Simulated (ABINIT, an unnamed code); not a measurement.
# Converging GW for GeS (Pnma) in ABINIT

What does each rung of G0W0 on GeS (Pnma) cost, and what does it buy?

Calculated with ABINIT 10.8.3; PBE and many-body steps on it, plane waves.

Most raw output is cut from this account.

## (1) The structure

The structure is orthorhombic, space group Pnma (No. 62). Conventional cell: a = 10.481 Å, b = 3.646 Å, c = 4.299 Å, α = 90.00°, β = 90.00°, γ = 90.00°. Nearest to Ge lie 3 S at 2.44 to 2.45 Å. Nearest to S lie 3 Ge at 2.44 to 2.45 Å. Farther neighbours and most contacts between anions are not listed.

The cell and positions come from the Crystallography Open Database and are kept as given unless a step says otherwise.

## (2) Empty states on the mesh, 1×4×4 mesh, 430 bands

This step: ABINIT 10.8.3; DFT, PBE, plane waves, norm-conserving pseudopotentials.

The sums over transitions need many empty states on a uniform mesh; this step solves for them.

Contents of run.abi:

```
acell 3*1.0 Angstrom
rprim 
  10.481000000000 0.000000000000 0.000000000000
  0.000000000000 3.646000000000 0.000000000000
  0.000000000000 0.000000000000 4.299000000000
ntypat 2
znucl 32 16
natom 8
typat 1 1 1 1 2 2 2 2
xred 
  0.122100000000 0.250000000000 0.127700000000
  0.377900000000 0.750000000000 0.627700000000
  0.622100000000 0.250000000000 0.372300000000
  0.877900000000 0.750000000000 0.872300000000
  0.849500000000 0.250000000000 0.502300000000
  0.650500000000 0.750000000000 0.002300000000
  0.349500000000 0.250000000000 0.997700000000
  0.150500000000 0.750000000000 0.497700000000
pp_dirpath "pseudos"
pseudos "Ge.upf, S.upf"
ecut 56
ngkpt 1 4 4
nshiftk 1
shiftk 0 0 0
kptopt 1
chksymbreak 0
iscf -2
irdden 1
istwfk *1
nband 430
nbdbuf 38
tolwfr 1e-09
nstep 60
prtvol 0
indata_prefix "in"
outdata_prefix "out"
tmpdata_prefix "tmp"
```

On the command line:

```bash
$ OMP_NUM_THREADS=1 mpirun -n 9 abinit run.abi > log
```

It took 13 min on 9 MPI ranks of Arm Neoverse V1, shared host; peak memory 2.6 GiB; 2 h of CPU time.

Numbers from this step:

```
gap                                                           : 1.131 eV
k of the valence top                                          : 0, 0, 0
k of the conduction bottom                                    : 0, 0, 0
least direct gap                                              : 1.131 eV
k points computed                                             : 9
lowest point of the top converged band, above the valence top : 83.2924 eV
```

On this mesh the gap is 1.131 eV.

The density comes from a self-consistent run that is not shown.

## (3) Screening, 1×4×4 mesh, 98 bands, screening to 76.2 eV

The RPA dielectric matrix is built and inverted for each q.

This step: RPA screening on PBE, plane waves, norm-conserving pseudopotentials.

Edit run.abi of step 2 so:

```diff
@@ -26,10 +26,11 @@
 chksymbreak 0
-iscf -2
-irdden 1
 istwfk *1
-nband 430
-nbdbuf 38
-tolwfr 1e-09
-nstep 60
-prtvol 0
+occopt 1
+irdwfk 1
+optdriver 3
+nband 98
+ecuteps 2.8
+inclvkb 2
+awtr 1
+symchi 1
 indata_prefix "in"
```

On the command line:

```bash
$ OMP_NUM_THREADS=1 mpirun -n 16 abinit run.abi > log
```

It took 82 s on 16 MPI ranks; peak memory 19 GiB.

This step gave:

```yaml
eps_infinity_with_local_fields_on_this_mesh_along_the_program_s_q_direction: 11.79
the_same_without_local_fields: 13.65
plasma_frequency: 30.66 eV
plane_waves_in_the_screening_matrix: 241
```

Local fields lower ε∞ by 14 %. On a Γ-centred mesh this coarse the value itself is usually too large, while a short band sum pulls it down.

## (4) 98 bands, 76.2 eV

The self-energy is evaluated for the states that the input lists, and the levels follow from it, in one-shot runs by the linearised quasiparticle equation.

This step: G0W0 on PBE, plane waves, norm-conserving pseudopotentials.

Edit run.abi of step 3 so:

```diff
@@ -29,8 +29,15 @@
 irdwfk 1
-optdriver 3
+optdriver 4
 nband 98
+gwcalctyp 0
+ecutsigx 56
+symsigma 1
+nkptgw 1
+kptgw 
+  0.0000000000 0.0000000000 0.0000000000
+bdgw 
+  55 58
 ecuteps 2.8
-inclvkb 2
-awtr 1
-symchi 1
+irdscr 1
+ppmodel 1
 indata_prefix "in"
```

It took 8.8 s on 16 MPI ranks; peak memory 3.2 GiB; 2.3 min of CPU time.

Numbers from this step:

```yaml
g0w0_gap_on_the_points_computed: 1.705 eV
starting_gap_on_the_mesh: 1.131 eV
k_of_the_valence_top: 0, 0, 0
k_of_the_conduction_bottom: 0, 0, 0
z_at_the_valence_top: 0.782
z_at_the_conduction_bottom: 0.801
least_direct_g0w0_gap_on_the_computed_points: 1.705 eV
```

The gap on the mesh goes from 1.13 eV to 1.71 eV, a correction of +0.57 eV.

## (5) Screening, 1×4×4 mesh, 193 bands, screening to 141.5 eV

This step: RPA screening on PBE, plane waves, norm-conserving pseudopotentials.

Edit run.abi of step 4 so:

```diff
@@ -29,15 +29,8 @@
 irdwfk 1
-optdriver 4
-nband 98
-gwcalctyp 0
-ecutsigx 56
-symsigma 1
-nkptgw 1
-kptgw 
-  0.0000000000 0.0000000000 0.0000000000
-bdgw 
-  55 58
-ecuteps 2.8
-irdscr 1
-ppmodel 1
+optdriver 3
+nband 193
+ecuteps 5.2
+inclvkb 2
+awtr 1
+symchi 1
 indata_prefix "in"
```

Wall time 5.2 min (16 MPI ranks); peak memory 21 GiB; 83 min of CPU time.

Numbers from this step:

```
ε∞ with local fields, on this mesh, along the program's q direction : 11.82
the same without local fields                                       : 13.67
plasma frequency                                                    : 30.66 eV
plane waves in the screening matrix                                 : 635
```

## (6) 193 bands, 141.5 eV

This step: G0W0 on PBE, plane waves, norm-conserving pseudopotentials.

Edit run.abi of step 5 so:

```diff
@@ -29,8 +29,15 @@
 irdwfk 1
-optdriver 3
+optdriver 4
 nband 193
+gwcalctyp 0
+ecutsigx 56
+symsigma 1
+nkptgw 1
+kptgw 
+  0.0000000000 0.0000000000 0.0000000000
+bdgw 
+  55 58
 ecuteps 5.2
-inclvkb 2
-awtr 1
-symchi 1
+irdscr 1
+ppmodel 1
 indata_prefix "in"
```

It took 18 s on 16 MPI ranks; peak memory 8.6 GiB; 4.7 min of CPU time.

Numbers from this step:

| Property | Result |
| --- | --- |
| G0W0 gap on the points computed | 1.691 eV |
| starting gap on the mesh | 1.131 eV |
| k of the valence top | 0, 0, 0 |
| k of the conduction bottom | 0, 0, 0 |
| Z at the valence top | 0.775 |
| Z at the conduction bottom | 0.794 |
| least direct G0W0 gap on the computed points | 1.691 eV |

Against G0W0 in ABINIT (1×4×4 mesh, 98 bands, screening to 76.2 eV, Godby-Needs plasmon pole), the gap moves by −0.014 eV.

## (7) Screening, 1×4×4 mesh, 392 bands, screening to 217.7 eV

This step: RPA screening on PBE, plane waves, norm-conserving pseudopotentials.

Edit run.abi of step 6 so:

```diff
@@ -29,15 +29,8 @@
 irdwfk 1
-optdriver 4
-nband 193
-gwcalctyp 0
-ecutsigx 56
-symsigma 1
-nkptgw 1
-kptgw 
-  0.0000000000 0.0000000000 0.0000000000
-bdgw 
-  55 58
-ecuteps 5.2
-irdscr 1
-ppmodel 1
+optdriver 3
+nband 392
+ecuteps 8
+inclvkb 2
+awtr 1
+symchi 1
 indata_prefix "in"
@@ -45 +38,2 @@
 tmpdata_prefix "tmp"
+gwmem 10
```

Wall time 24 min (16 MPI ranks); peak memory 9.3 GiB.

This step gave:

| Property | Result |
| --- | --- |
| ε∞ with local fields, on this mesh, along the program's q direction | 11.84 |
| the same without local fields | 13.69 |
| plasma frequency | 30.66 eV |
| plane waves in the screening matrix | 1203 |

## (8) 392 bands, 217.7 eV

This step: G0W0 on PBE, plane waves, norm-conserving pseudopotentials.

Edit run.abi of step 7 so:

```diff
@@ -29,8 +29,15 @@
 irdwfk 1
-optdriver 3
+optdriver 4
 nband 392
+gwcalctyp 0
+ecutsigx 56
+symsigma 1
+nkptgw 1
+kptgw 
+  0.0000000000 0.0000000000 0.0000000000
+bdgw 
+  55 58
 ecuteps 8
-inclvkb 2
-awtr 1
-symchi 1
+irdscr 1
+ppmodel 1
 indata_prefix "in"
```

Wall time 70 s (16 MPI ranks); peak memory 17 GiB.

This step gave:

* G0W0 gap on the points computed: 1.747 eV
* starting gap on the mesh: 1.131 eV
* k of the valence top: 0, 0, 0
* k of the conduction bottom: 0, 0, 0
* least direct G0W0 gap on the computed points: 1.747 eV

Against G0W0 in ABINIT (1×4×4 mesh, 193 bands, screening to 141.5 eV, Godby-Needs plasmon pole), the gap moves by +0.056 eV.

## (9) Side by side

Times are wall times on 16 MPI ranks of Arm Neoverse V1, shared host, good to a factor of about two. A run's time includes the screening step that it read.

| run | mesh | bands | screening cutoff (eV) | DFT gap (eV) | gap on the mesh (eV) | direct (eV) | ε∞ used | time |
| --- | --- | --- | --- | --- | --- | --- | --- | --- |
| 98 bands, 76.2 eV | 1×4×4 | 98 | 76.2 | 1.131 | 1.705 | 1.705 | 11.79 | 91 s |
| 193 bands, 141.5 eV | 1×4×4 | 193 | 141.5 | 1.131 | 1.691 | 1.691 | 11.82 | 5.5 min |
| 392 bands, 217.7 eV | 1×4×4 | 392 | 217.7 | 1.131 | 1.747 | 1.747 | 11.84 | 26 min |

## (10) Outcome

| Property | Result |
| --- | --- |
| 98 bands, 76.2 eV | 1.705 eV |
| 193 bands, 141.5 eV | 1.691 eV |
| 392 bands, 217.7 eV | 1.747 eV |
| known limits | not at the basis limit; no spin-orbit coupling; coarse k mesh |

From the first rung to the last the gap moves by +0.04 eV for 17 times the time. The gap turns back along the series, so no limit is drawn from it. In the G0W0 runs levels were corrected at 1 k point alone, so a gap called «on the mesh» is the least over those, and an edge elsewhere would be missed. The 1×4×4 mesh is coarse for this cell, which bears on the long-range parts of exchange and screening. The many-body steps are scalar-relativistic: spin-orbit coupling is not in them.

[Paths, hosts, dates, memory and timing lines, banners, echoed tables and standing remarks are left out of the program output.]

[Logs are printed without paths, hosts, clocks, repeated set-up lines and the standing remarks that a program may print on its own settings, such as how far it seeks lower states.]

[Runs of the session that timed out or met a known fault of the program may be left out.]

[Hosts, paths, dates, database ids (printed as entryN), source tags and the programs' standing remarks are cut or masked in the printed files.]

[G0W0 gaps are taken among the corrected bands and points alone; a level outside them can change the order at an edge.]

[Where the unnamed code stands beside ABINIT at settings called matched, ABINIT's density can come from a denser mesh and the files from another edition; pairs whose starting gaps differed by over 0.03 eV were left out, so agreement reads better than it is.]
